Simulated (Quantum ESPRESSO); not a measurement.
# The valence band of Be2C as photoemission sees it

Aim: the valence spectrum of Be2C from He I to hard X-rays, and which orbitals make each feature.

Program: Quantum ESPRESSO 7.5. Level of theory: DFT, PBE, plane waves, ultrasoft GBRV pseudopotentials, scalar-relativistic. Results are calculated unless marked as measured.

This is a report of a sequence of runs, with most program output left out.

The database entry behind the starting cell differs from later determinations by our own check (0.1 to 0.3 % short, probably kX units), so it need not match the best structure at ambient conditions.

## Step 1: Set-up

It takes space group Fm-3m (No. 225, cubic). Conventional cell: a = 4.330 Å, b = 4.330 Å, c = 4.330 Å, α = 90.00°, β = 90.00°, γ = 90.00°. Nearest to C lie 8 Be at 1.87 Å. Nearest to Be lie 4 C at 1.87 Å. Farther neighbours are not listed.

## Step 2: The base run: self-consistent run

First the self-consistent run; potential, DOS and bands follow from it in later steps.

Contents of scf.in:

```
&control
  calculation = 'scf'
  prefix = 'pes'
  outdir = './tmp'
  pseudo_dir = './pp'
  tprnfor = .true.
  tstress = .true.
/
&system
  ibrav = 0
  nat = 3
  ntyp = 2
  ecutwfc = 40.0
  ecutrho = 200.0
  occupations = 'smearing'
  nbnd = 16
  smearing = 'fd'
  degauss = 0.00367
/
&electrons
  conv_thr = 1.8e-08
  mixing_beta = 0.5
  electron_maxstep = 120
/
ATOMIC_SPECIES
C 12.0110 c_pbe_v1.2.uspp.F.UPF
Be 9.0122 be_pbe_v1.4.uspp.F.UPF
CELL_PARAMETERS angstrom
 0.000000000 2.165000000 2.165000000
 2.165000000 0.000000000 2.165000000
 2.165000000 2.165000000 0.000000000
ATOMIC_POSITIONS crystal
C 0.000000000 0.000000000 0.000000000
Be 0.750000000 0.750000000 0.750000000
Be 0.250000000 0.250000000 0.250000000
K_POINTS automatic
14 14 14 0 0 0
```

Launch:

```sh
OMP_NUM_THREADS=1 mpirun -n 4 pw.x -nk 4 -in scf.in > scf.out
```

The job ended after 2.8 s (4 MPI ranks of Arm Neoverse V2, shared host).

This step gave:

| Item | Value |
| --- | --- |
| free energy | -925.6536 eV |
| Fermi energy | 10.65 eV |
| pressure | -0.2780 GPa |
| gap on the k-mesh | 1.173 eV |

At this level the gap is 1.17 eV on the k-mesh of the self-consistent run, which can miss the band edges.

## Step 3: The base run: levels for the DOS

The levels for the density of states are solved on the fixed potential, without another SCF cycle.

nscf.in, as its differences from scf.in of step 2:

```diff
@@ -1,3 +1,3 @@
 &control
-  calculation = 'scf'
+  calculation = 'nscf'
   prefix = 'pes'
@@ -5,4 +5,3 @@
   pseudo_dir = './pp'
-  tprnfor = .true.
-  tstress = .true.
+  verbosity = 'high'
 /
@@ -23,2 +22,3 @@
   electron_maxstep = 120
+  diago_full_acc = .true.
 /
@@ -36,2 +36,2 @@
 K_POINTS automatic
-14 14 14 0 0 0
+22 22 22 0 0 0
```

Launch:

```sh
OMP_NUM_THREADS=1 mpirun -n 4 pw.x -nk 4 -in nscf.in > nscf.out
```

It took 5.8 s on 4 MPI ranks.

Numbers from this step:

```
Fermi energy : 10.67 eV
```

## Step 4: Projected DOS and spectra

projwfc.x splits the states by atom and shell, which the spectra need, since each shell has its own cross section.

Contents of projwfc.in:

```
&projwfc
  prefix = 'pes'
  outdir = './tmp'
  filpdos = 'pes'
  ngauss = 0
  degauss = 0.00735
  DeltaE = 0.05
  Emin = -17.33
  Emax = 22.67
/
```

Launch:

```sh
OMP_NUM_THREADS=1 mpirun -n 4 projwfc.x -nk 4 -in projwfc.in > projwfc.out
```

Run time: 1.3 s. Hardware: 4 MPI ranks; 5.5 s of CPU time.

This step gave:

- zero of energy: valence-band maximum
- gap from the DOS mesh: 1.173 eV
- share of occupied states in no projected shell: 0.0025 of the occupied states in the window

The DOS has structure finer than the step of the table below, so its rows give means over 2 eV, whole bins alone (the curve runs from -16.7 to 12.6 eV). Peaks (eV: height): total -4.4: 1.32, 5.1: 1.62, 7.1: 1.45, 7.9: 1.34; C 2p -4.4: 0.751, -4.1: 0.679, -3.7: 0.693, -2.9: 0.662; Be 2p 5.1: 1.14, 5.9: 0.692, 6.5: 0.657, 7.1: 0.664; C 2s -11.4: 0.536, 4.3: 0.115, 7.1: 0.286, 8.4: 0.178; Be 2s 6.0: 0.246, 7.0: 0.338, 7.8: 0.332, 8.7: 0.268.

The DOS by E, zero at the valence-band maximum; means over each step; values in states/eV/cell:

```csv
E (eV),total,C 2p,Be 2p,C 2s,Be 2s
-14,0.267,0.00740,0.109,0.0755,0.0743
-12,0.730,0.0142,0.350,0.302,0.0616
-10,0.00178,3.4e-6,8.6e-4,9.0e-4,1.1e-5
-8,0.375,0.167,0.155,0.0112,0.0411
-6,0.761,0.398,0.235,0.0344,0.0922
-4,1.06,0.616,0.366,0.0204,0.0551
-2,0.703,0.490,0.187,0.00941,0.0143
0,0.100,0.0853,0.0124,0.00101,6.4e-4
2,0.0938,0.00765,0.0400,0.0347,0.00310
4,0.542,0.0732,0.305,0.0774,0.0549
6,1.14,0.115,0.698,0.0868,0.192
8,1.08,0.135,0.495,0.170,0.225
10,0.988,0.199,0.480,0.0642,0.159
```

This run's widths, added to any smearing of the DOS itself: Gaussian 0.1 eV, Lorentzian 0.1 eV plus 0.08 an eV of depth. Table of intensity by binding energy, zero at the valence-band maximum; values in % of the maximum within 13 eV:

```csv
binding energy (eV),21.2 eV,60 eV,1486.7 eV,8047.8 eV,9251.7 eV
-1.0,1.88,2.06,0.563,0.499,0.497
-0.5,2.73,2.92,0.671,0.579,0.576
0.0,9.39,9.54,1.09,0.789,0.780
0.5,28.7,28.7,2.56,1.66,1.63
1.0,43.4,43.2,4.08,2.73,2.69
1.5,63.1,62.6,6.21,4.23,4.17
2.0,84.3,83.1,8.23,5.59,5.52
2.5,88.6,87.2,9.37,6.56,6.47
3.0,93.2,92.0,11.3,8.34,8.24
3.5,96.8,95.9,13.3,10.1,9.95
4.0,99.0,98.4,14.7,11.4,11.3
4.5,98.2,98.5,16.6,13.2,13.0
5.0,85.1,87.3,18.2,15.0,14.9
5.5,71.4,75.3,19.2,16.3,16.2
6.0,61.2,66.2,20.0,17.5,17.4
6.5,62.3,67.8,21.3,18.7,18.6
7.0,54.8,58.6,18.1,15.9,15.8
7.5,42.8,45.6,13.8,12.1,12.1
8.0,29.2,31.7,10.1,8.91,8.86
8.5,16.7,19.3,7.79,7.08,7.06
9.0,7.69,11.1,7.38,7.06,7.05
9.5,4.31,9.19,9.29,9.12,9.11
10.0,3.01,10.7,14.1,14.0,14.0
10.5,2.56,16.9,26.1,26.1,26.1
11.0,2.82,34.8,58.3,58.4,58.4
11.5,-,56.9,96.3,96.4,96.4
12.0,-,57.7,95.3,95.2,95.2
12.5,-,47.4,75.7,75.3,75.3
13.0,-,36.9,56.9,56.4,56.4
13.5,-,28.9,43.2,42.7,42.6
14.0,-,22.3,32.5,31.9,31.9
14.5,-,16.1,23.1,22.6,22.6
15.0,-,10.2,14.5,14.1,14.1
15.5,-,6.10,8.57,8.40,8.39
16.0,-,3.99,5.57,5.47,5.46
16.5,-,2.88,3.96,3.90,3.89
```

Maxima picked by a test of local sharpness, so broad peaks and shoulders can be missing; peaks within 0.45 eV of a curve's cut are left out. Valence peaks, by row:

```csv
photon energy (eV),binding energy (eV),height (% of the maximum within 13 eV),main shell,its share (%)
21.2,6.532,62.55,C 2p,81.9
21.2,4.332,100,C 2p,86.51
21.2,3.632,98.05,C 2p,87.95
21.2,2.882,93.61,C 2p,89.76
21.2,2.282,89.32,C 2p,91.47
60,11.73,59.65,C 2s,84.03
60,6.532,67.96,C 2p,74.97
60,4.332,100,C 2p,86.01
60,2.882,92.44,C 2p,90.37
60,2.282,87.97,C 2p,92.33
1487,11.73,100,C 2s,97.1
1487,6.482,21.36,C 2s,67.35
8048,11.73,100,C 2s,97.81
8048,6.482,18.74,C 2s,77.35
9252,11.68,100,C 2s,97.93
9252,6.482,18.64,C 2s,77.79
```

Shapes are the site's partial DOS without matrix elements, which overweights lines from ligand s bands. Intensity, C K against emission energy less the core level's binding energy, zero at the valence-band maximum; read off at these points:

emission energy less the core level's binding energy (eV), intensity, C K (% of the unpolarised maximum) and a bar:
```
   -16.50        0.4 
   -16.00        0.5 
   -15.50        0.6 
   -15.00        0.8 
   -14.50        1.2 
   -14.00        1.6 
   -13.50        2.1 #
   -13.00        2.6 #
   -12.50        3.0 #
   -12.00        3.0 #
   -11.50        2.7 #
   -11.00        2.2 #
   -10.50        2.3 #
   -10.00        2.8 #
    -9.50        4.0 #
    -9.00        7.1 ##
    -8.50       15.3 ####
    -8.00       26.9 ########
    -7.50       39.5 ############
    -7.00       51.1 ###############
    -6.50       58.9 ##################
    -6.00       58.8 ##################
    -5.50       69.4 #####################
    -5.00       83.8 #########################
    -4.50       97.9 #############################
    -4.26      100.0 ##############################
    -4.00       99.7 ##############################
    -3.50       98.7 ##############################
    -3.00       96.6 #############################
    -2.50       93.4 ############################
    -2.00       89.9 ###########################
    -1.50       68.1 ####################
    -1.00       47.7 ##############
    -0.50       31.9 #########
     0.00       10.5 ###
     0.50        2.7 #
     1.00        1.9
```

Shapes are the site's partial DOS without matrix elements, which overweights lines from ligand s bands. Emission peaks, by row:

```csv
line,energy (eV),height (%)
C K,-6.532,59.02
C K,-4.282,100
C K,-2.882,96.9
C K,-2.232,94.21
```

The spectra weight each projected shell by its atomic cross section (Dirac–Hartree–Slater) and angular factor, for linear light with the analyser at 0° from the polarisation. Broadening, on top of any smearing of the DOS itself: a Gaussian of 0.1 eV and a Lorentzian of 0.1 eV plus 0.08 times the binding energy (full widths). Curves are cut 10 eV under the photon energy, above any shell that the free atom's threshold puts out of reach, or at the lower edge of the window: 11.2 eV at 21.2 eV, 16.7 eV at 60 eV, 16.7 eV at 1486.7 eV, 16.7 eV at 8047.8 eV and 16.7 eV at 9251.7 eV. Dipole terms alone, which is rough above 3 keV; no background, satellites or final-state effects.

Share of each shell in the spectrum's area (%), by photon energy:

```csv
shell,21.2 eV,60 eV,1486.7 eV,8047.8 eV,9251.7 eV
C 2s,1.2,23.1,85.8,91.5,91.7
C 2p,86.8,66.0,4.7,0.7,0.6
Be 2s,3.3,7.0,9.4,7.8,7.7
Be 2p,8.6,3.9,0.1,0.0,0.0
```

## Step 5: The base run: bands

The bands are solved at chosen points on the fixed potential.

bands.in, as its differences from nscf.in of step 3:

```diff
@@ -1,3 +1,3 @@
 &control
-  calculation = 'nscf'
+  calculation = 'bands'
   prefix = 'pes'
@@ -35,3 +35,12 @@
 Be 0.250000000 0.250000000 0.250000000
-K_POINTS automatic
-22 22 22 0 0 0
+K_POINTS crystal
+92
+ 0.00000000 0.00000000 0.00000000 1
+ 0.03333333 0.00000000 0.03333333 1
+ 0.06666667 0.00000000 0.06666667 1
+ 0.10000000 0.00000000 0.10000000 1
+ 0.13333333 0.00000000 0.13333333 1
+ 0.16666667 0.00000000 0.16666667 1
+ ! [... 84 more points ...]
+ 0.50000000 0.01666667 0.51666667 1
+ 0.50000000 0.00000000 0.50000000 1
```

Launch:

```sh
OMP_NUM_THREADS=1 mpirun -n 4 pw.x -nk 4 -in bands.in > bands.out
```

It took 2.1 s on 4 MPI ranks; 8.2 s of CPU time.

This step gave:

```yaml
gap_on_the_path: 1.173 eV
least_direct_gap_on_the_path: 4.151 eV
valence_top_on_path: 2.00e-4 eV
```

The electronic bands at the labelled points (eV, zero at the valence-band maximum; v1 is the highest filled band, c1 the lowest empty one):

```csv
point,v4,v3,v2,v1,c1,c2,c3
Γ,-15.01,0.00,0.00,0.00,4.15,4.15,4.15
0.47 of the way,-13.89,-2.89,-2.89,-2.83,4.53,4.84,8.12
X,-11.41,-6.76,-4.72,-4.72,1.17,5.75,13.26
0.53 of the way,-11.32,-6.62,-5.63,-4.50,2.12,6.43,12.68
U,-11.25,-6.84,-6.28,-3.98,3.31,8.31,11.57
jump to K,-11.25,-6.84,-6.28,-3.98,3.31,8.31,11.57
0.47 of the way,-13.38,-5.38,-3.85,-1.27,5.80,6.58,7.88
Γ,-15.01,0.00,0.00,0.00,4.15,4.15,4.15
0.47 of the way,-14.16,-4.43,-1.07,-1.07,5.47,5.47,6.09
L,-12.15,-8.71,-1.83,-1.83,5.03,5.03,7.03
0.53 of the way,-11.65,-7.93,-4.30,-3.56,5.20,6.72,10.14
W,-11.08,-6.25,-5.89,-5.89,5.72,8.16,9.55
0.47 of the way,-11.24,-6.50,-5.64,-5.16,3.16,6.95,10.96
X,-11.41,-6.76,-4.72,-4.72,1.17,5.75,13.26
```

At this level the gap is 1.17 eV on the path.

The path shows an indirect gap of 1.17 eV (valence top at Γ, conduction bottom at X). The least direct gap is 4.15 eV.

## Step 6: A coarser DOS mesh: self-consistent run

A coarser mesh is cheaper; this run shows what it does to the DOS.

scf.in is that of step 2.

Launch:

```sh
OMP_NUM_THREADS=1 mpirun -n 4 pw.x -nk 4 -in scf.in > scf.out
```

Run time: 2.8 s. Hardware: 4 MPI ranks; 11 s of CPU time.

This step gave:

| Item | Value |
| --- | --- |
| Fermi energy | 10.65 eV |

The run ends at a pressure of -0.28 GPa.

## Step 7: A coarser DOS mesh: levels for the DOS

nscf.in, as its differences from that of step 3:

```diff
@@ -36,2 +36,2 @@
 K_POINTS automatic
-22 22 22 0 0 0
+6 6 6 0 0 0
```

Launch:

```sh
OMP_NUM_THREADS=1 mpirun -n 4 pw.x -nk 4 -in nscf.in > nscf.out
```

Wall time 1.1 s (4 MPI ranks); 3.9 s of CPU time.

Numbers from this step:

| Quantity | Value |
| --- | --- |
| Fermi energy | 10.64 eV |

## Step 8: Projected DOS and spectra

Contents of projwfc.in:

```
&projwfc
  prefix = 'pes'
  outdir = './tmp'
  filpdos = 'pes'
  ngauss = 0
  degauss = 0.02205
  DeltaE = 0.05
  Emin = -17.36
  Emax = 22.64
/
```

Launch:

```sh
OMP_NUM_THREADS=1 mpirun -n 4 projwfc.x -nk 4 -in projwfc.in > projwfc.out
```

Wall time 0.81 s (4 MPI ranks); 2.9 s of CPU time.

Numbers from this step:

```
share of occupied states in no projected shell : 0.0023 of the occupied states in the window
```

The DOS has structure finer than the step of the table below, so its rows give means over 1 eV, whole bins alone (the curve runs from -17.1 to 12.6 eV). Peaks (eV: height): total -5.1: 1.3, 5.3: 1.59, 7.7: 1.71, 11.0: 2.12; C 2p -6.4: 0.546, -5.1: 0.720, -3.2: 0.809, -2.0: 0.737; Be 2p -12.3: 0.471, 5.2: 1.01, 7.1: 0.892, 11.0: 1.29; C 2s -13.4: 0.164, -12.3: 0.36, -11.4: 0.451, 8.2: 0.269; Be 2s 5.3: 0.181, 6.9: 0.423, 10.2: 0.302, 12.0: 0.339.

Table of DOS by E, zero at the valence-band maximum; means over each step; values in states/eV/cell:

```csv
E (eV),total,C 2p,Be 2p,C 2s,Be 2s
-16,1.4e-4,0,0,4.0e-5,9.5e-5
-15,0.0767,0.00117,0.0202,0.0208,0.0345
-14,0.277,0.00770,0.114,0.0769,0.0774
-13,0.411,0.0132,0.193,0.132,0.0716
-12,0.861,0.0183,0.413,0.349,0.0785
-11,0.374,0.00289,0.180,0.179,0.0114
-10,1.5e-4,3.3e-6,7.2e-5,7.2e-5,1.3e-6
-9,0.0341,0.0150,0.0140,9.0e-5,0.00492
-8,0.405,0.180,0.167,0.00955,0.0472
-7,0.639,0.302,0.230,0.0298,0.0752
-6,0.702,0.361,0.225,0.0315,0.0834
-5,1.08,0.603,0.334,0.0373,0.104
-4,0.949,0.544,0.353,0.0144,0.0361
-3,1.06,0.666,0.346,0.0129,0.0362
-2,0.751,0.536,0.179,0.0146,0.0174
-1,0.311,0.251,0.0554,0.00173,7.4e-4
0,0.0651,0.0570,0.00725,1.6e-5,0
1,0.0261,3.2e-4,0.0119,0.0116,0
2,0.0619,0.00361,0.0268,0.0225,0.00413
3,0.220,0.0223,0.0926,0.0723,0.0148
4,0.459,0.0633,0.257,0.0617,0.0510
5,1.26,0.182,0.795,0.0888,0.130
6,0.796,0.0692,0.495,0.0819,0.117
7,1.49,0.101,0.823,0.153,0.357
8,1.20,0.183,0.487,0.239,0.246
9,0.300,0.0528,0.142,0.0357,0.0375
10,1.02,0.239,0.417,0.0431,0.212
11,1.55,0.276,0.906,0.0941,0.151
12,0.959,0.212,0.379,0.0336,0.243
```

## Step 9: Other settings: self-consistent run: smearing = "mp" and degauss = 0.01029

This step: DFT, PBE, plane waves, ultrasoft GBRV pseudopotentials, scalar-relativistic; changed: smearing = "mp", degauss = 0.01029 (Quantum ESPRESSO 7.5).

Some settings are changed to see whether the read-outs move.

scf.in, as its differences from that of step 6:

```diff
@@ -16,4 +16,4 @@
   nbnd = 16
-  smearing = 'fd'
-  degauss = 0.00367
+  smearing = 'mp'
+  degauss = 0.01029
 /
```

Launch:

```sh
OMP_NUM_THREADS=1 mpirun -n 4 pw.x -nk 4 -in scf.in > scf.out
```

Wall time 2.8 s (4 MPI ranks); 11 s of CPU time.

Against step 2 (now occupations mp and smearing width 0.14 eV), the free energy stays within 0.05 meV an atom and the gap on the k-mesh stays at 1.17 eV.

## Step 10: Other settings: levels for the DOS: smearing = "mp" and degauss = 0.01029

nscf.in, as its differences from that of step 7:

```diff
@@ -15,4 +15,4 @@
   nbnd = 16
-  smearing = 'fd'
-  degauss = 0.00367
+  smearing = 'mp'
+  degauss = 0.01029
 /
@@ -36,2 +36,2 @@
 K_POINTS automatic
-6 6 6 0 0 0
+22 22 22 0 0 0
```

Launch:

```sh
OMP_NUM_THREADS=1 mpirun -n 4 pw.x -nk 4 -in nscf.in > nscf.out
```

Wall time 5.8 s (4 MPI ranks).

## Step 11: Projected DOS and spectra: smearing = "mp" and degauss = 0.01029

projwfc.in, as its differences from that of step 8:

```diff
@@ -5,3 +5,3 @@
   ngauss = 0
-  degauss = 0.02205
+  degauss = 0.00735
   DeltaE = 0.05
```

Launch:

```sh
OMP_NUM_THREADS=1 mpirun -n 4 projwfc.x -nk 4 -in projwfc.in > projwfc.out
```

Run time: 1.3 s. Hardware: 4 MPI ranks; 5.5 s of CPU time.

This step gave:

```
share of occupied states in no projected shell : 0.0025 of the occupied states in the window
```

This run's widths, added to any smearing of the DOS itself: Gaussian 0.35 eV, Lorentzian 0.2 eV. The intensity by binding energy, zero at the valence-band maximum; values in % of the maximum within 13 eV:

```csv
binding energy (eV),21.2 eV,40.8 eV,1486.7 eV,5414.7 eV,9251.7 eV
-1,1.26,1.28,0.168,0.117,0.109
0,9.01,9.11,0.730,0.371,0.314
1,39.5,39.8,3.44,1.88,1.63
2,79.1,79.1,7.14,4.04,3.54
3,89.7,89.5,9.46,5.93,5.35
4,97.2,97.0,11.9,8.03,7.37
5,84.6,85.6,14.0,10.5,9.87
6,57.6,59.9,14.6,12.1,11.6
7,56.9,58.2,13.6,11.2,10.8
8,29.1,29.4,5.71,4.44,4.20
9,3.08,3.45,1.25,1.12,1.09
10,0.958,1.84,2.08,2.04,2.03
11,2.29,15.4,33.4,33.4,33.4
12,-,43.0,86.1,85.8,85.7
13,-,22.7,39.3,38.8,38.7
14,-,13.7,22.0,21.5,21.4
15,-,3.78,5.87,5.69,5.63
16,-,0.529,0.707,0.691,0.686
```

Spectra as before, but with a recipe of its own (widths, and in some runs the light), which changes peak heights and what is resolved: Gaussian 0.35 eV, Lorentzian 0.2 eV plus 0 times the binding energy, linear light, analyser at 54.7°, Fermi edge at 20 K; some photon energies differ too.

The gap from the DOS mesh moves by 0.00 eV at most against the base run, so this change doesn't matter for them.

## Step 12: Other settings: self-consistent run

The geometry of step 2 again, with the density grid changed.

This step: DFT, PBE, plane waves, ultrasoft GBRV pseudopotentials, scalar-relativistic; changed: ecutrho = 160.0 (Quantum ESPRESSO 7.5).

Other settings are tried.

scf.in, as its differences from that of step 9:

```diff
@@ -13,7 +13,7 @@
   ecutwfc = 40.0
-  ecutrho = 200.0
+  ecutrho = 160.0
   occupations = 'smearing'
   nbnd = 16
-  smearing = 'mp'
-  degauss = 0.01029
+  smearing = 'fd'
+  degauss = 0.00367
 /
```

Launch:

```sh
OMP_NUM_THREADS=1 mpirun -n 4 pw.x -nk 4 -in scf.in > scf.out
```

The job ended after 2.8 s (4 MPI ranks).

Residual by cycle:

cycle, log10 residual and a bar from the least value:
```
        1        0.5 ##############################
        2       -0.7 ##########################
        3       -1.6 ######################
        4       -3.5 ###############
        5       -4.7 ###########
        6       -7.6
```

The run finished with changed settings (ecutrho = 160.0); it serves as a test.

## Step 13: Other settings: levels for the DOS

nscf.in, as its differences from that of step 10:

```diff
@@ -12,7 +12,7 @@
   ecutwfc = 40.0
-  ecutrho = 200.0
+  ecutrho = 160.0
   occupations = 'smearing'
   nbnd = 16
-  smearing = 'mp'
-  degauss = 0.01029
+  smearing = 'fd'
+  degauss = 0.00367
 /
```

Launch:

```sh
OMP_NUM_THREADS=1 mpirun -n 4 pw.x -nk 4 -in nscf.in > nscf.out
```

Run time: 5.6 s. Hardware: 4 MPI ranks; 22 s of CPU time.

The run finished with changed settings (ecutrho = 160.0); it serves as a test.

## Step 14: Projected DOS and spectra

projwfc.in, as its differences from that of step 11:

```diff
@@ -7,4 +7,4 @@
   DeltaE = 0.05
-  Emin = -17.36
-  Emax = 22.64
+  Emin = -17.33
+  Emax = 22.67
 /
```

Launch:

```sh
OMP_NUM_THREADS=1 mpirun -n 4 projwfc.x -nk 4 -in projwfc.in > projwfc.out
```

Run time: 1.3 s. Hardware: 4 MPI ranks.

The run finished with changed settings (ecutrho = 160.0); it serves as a test.

The two runs compared:

```csv
quantity,this run,sound run,difference
gap from the DOS mesh (eV),1.177,1.173,0.00400
share of occupied states in no projected shell (of the occupied states in the window),0.0023,0.0025,-2.0e-4
```

## Step 15: What came out

```json
{
 "least gap on the mesh and the path": "1.17 eV",
 "strongest listed peak within 13 eV of the zero, at 1486.7 eV": "11.7 eV binding, mostly C 2s",
 "strongest listed peak within 13 eV of the zero, at 21.2 eV": "4.3 eV binding, mostly C 2p",
 "PBE": "gap 1.17 eV, highest Al Kα peak within 13 eV at 11.7 eV (C 2s)",
 "coarse-dos": "gap 1.17 eV on a coarse mesh, an upper bound, highest Al Kα peak within 13 eV at 11.5 eV (C 2s)",
 "other settings": "gap 1.17 eV, highest Al Kα peak within 13 eV at 11.5 eV (C 2s)"
}
```

Be2C is an insulator or semiconductor at the base level (gap 1.17 eV), and its valence spectrum changes with photon energy as the shells' cross sections do. At 21.2 eV the valence spectrum has its highest listed peaks within 10.8 eV at 2.3 eV (C 2p), 2.9 eV (C 2p), 3.6 eV (C 2p), 4.3 eV (C 2p) and 6.5 eV (C 2p). At 1486.7 eV the valence spectrum has its highest listed peak within 13 eV at 11.7 eV (C 2s). The shell named is the one with most of the intensity, cross sections included, not always the one with most states there. With coarser mesh for the DOS, the gap stays within 0.02 eV. At 21.2 eV the area is led by C 2p (87 %), at 9251.7 eV by C 2s (92 %), since cross sections fall faster with photon energy for shells of higher angular momentum. These are Kohn–Sham levels; self-energy shifts and satellites are missing. Each run has its own recipe for the spectra (widths, photon energies, in some runs the light), so peak heights and places can differ between runs for that reason too. Semilocal Kohn–Sham gaps are too small as a rule.

[Logs are printed without paths, hosts, clocks, repeated set-up lines and the standing remarks that a program may print on its own settings, such as how far it seeks lower states.]

[Hosts, paths, dates, database ids (printed as entryN), source tags and the programs' standing remarks are cut or masked in the printed files.]

[Maps of the electrostatic potential energy from the unnamed code leave out the sawtooth potential of an applied field or a dipole correction, so their vacuum need not be flat; work functions include it.]

[Peak lists hold at most the 14 tallest peaks of each spectrum; further lines can be left out.]
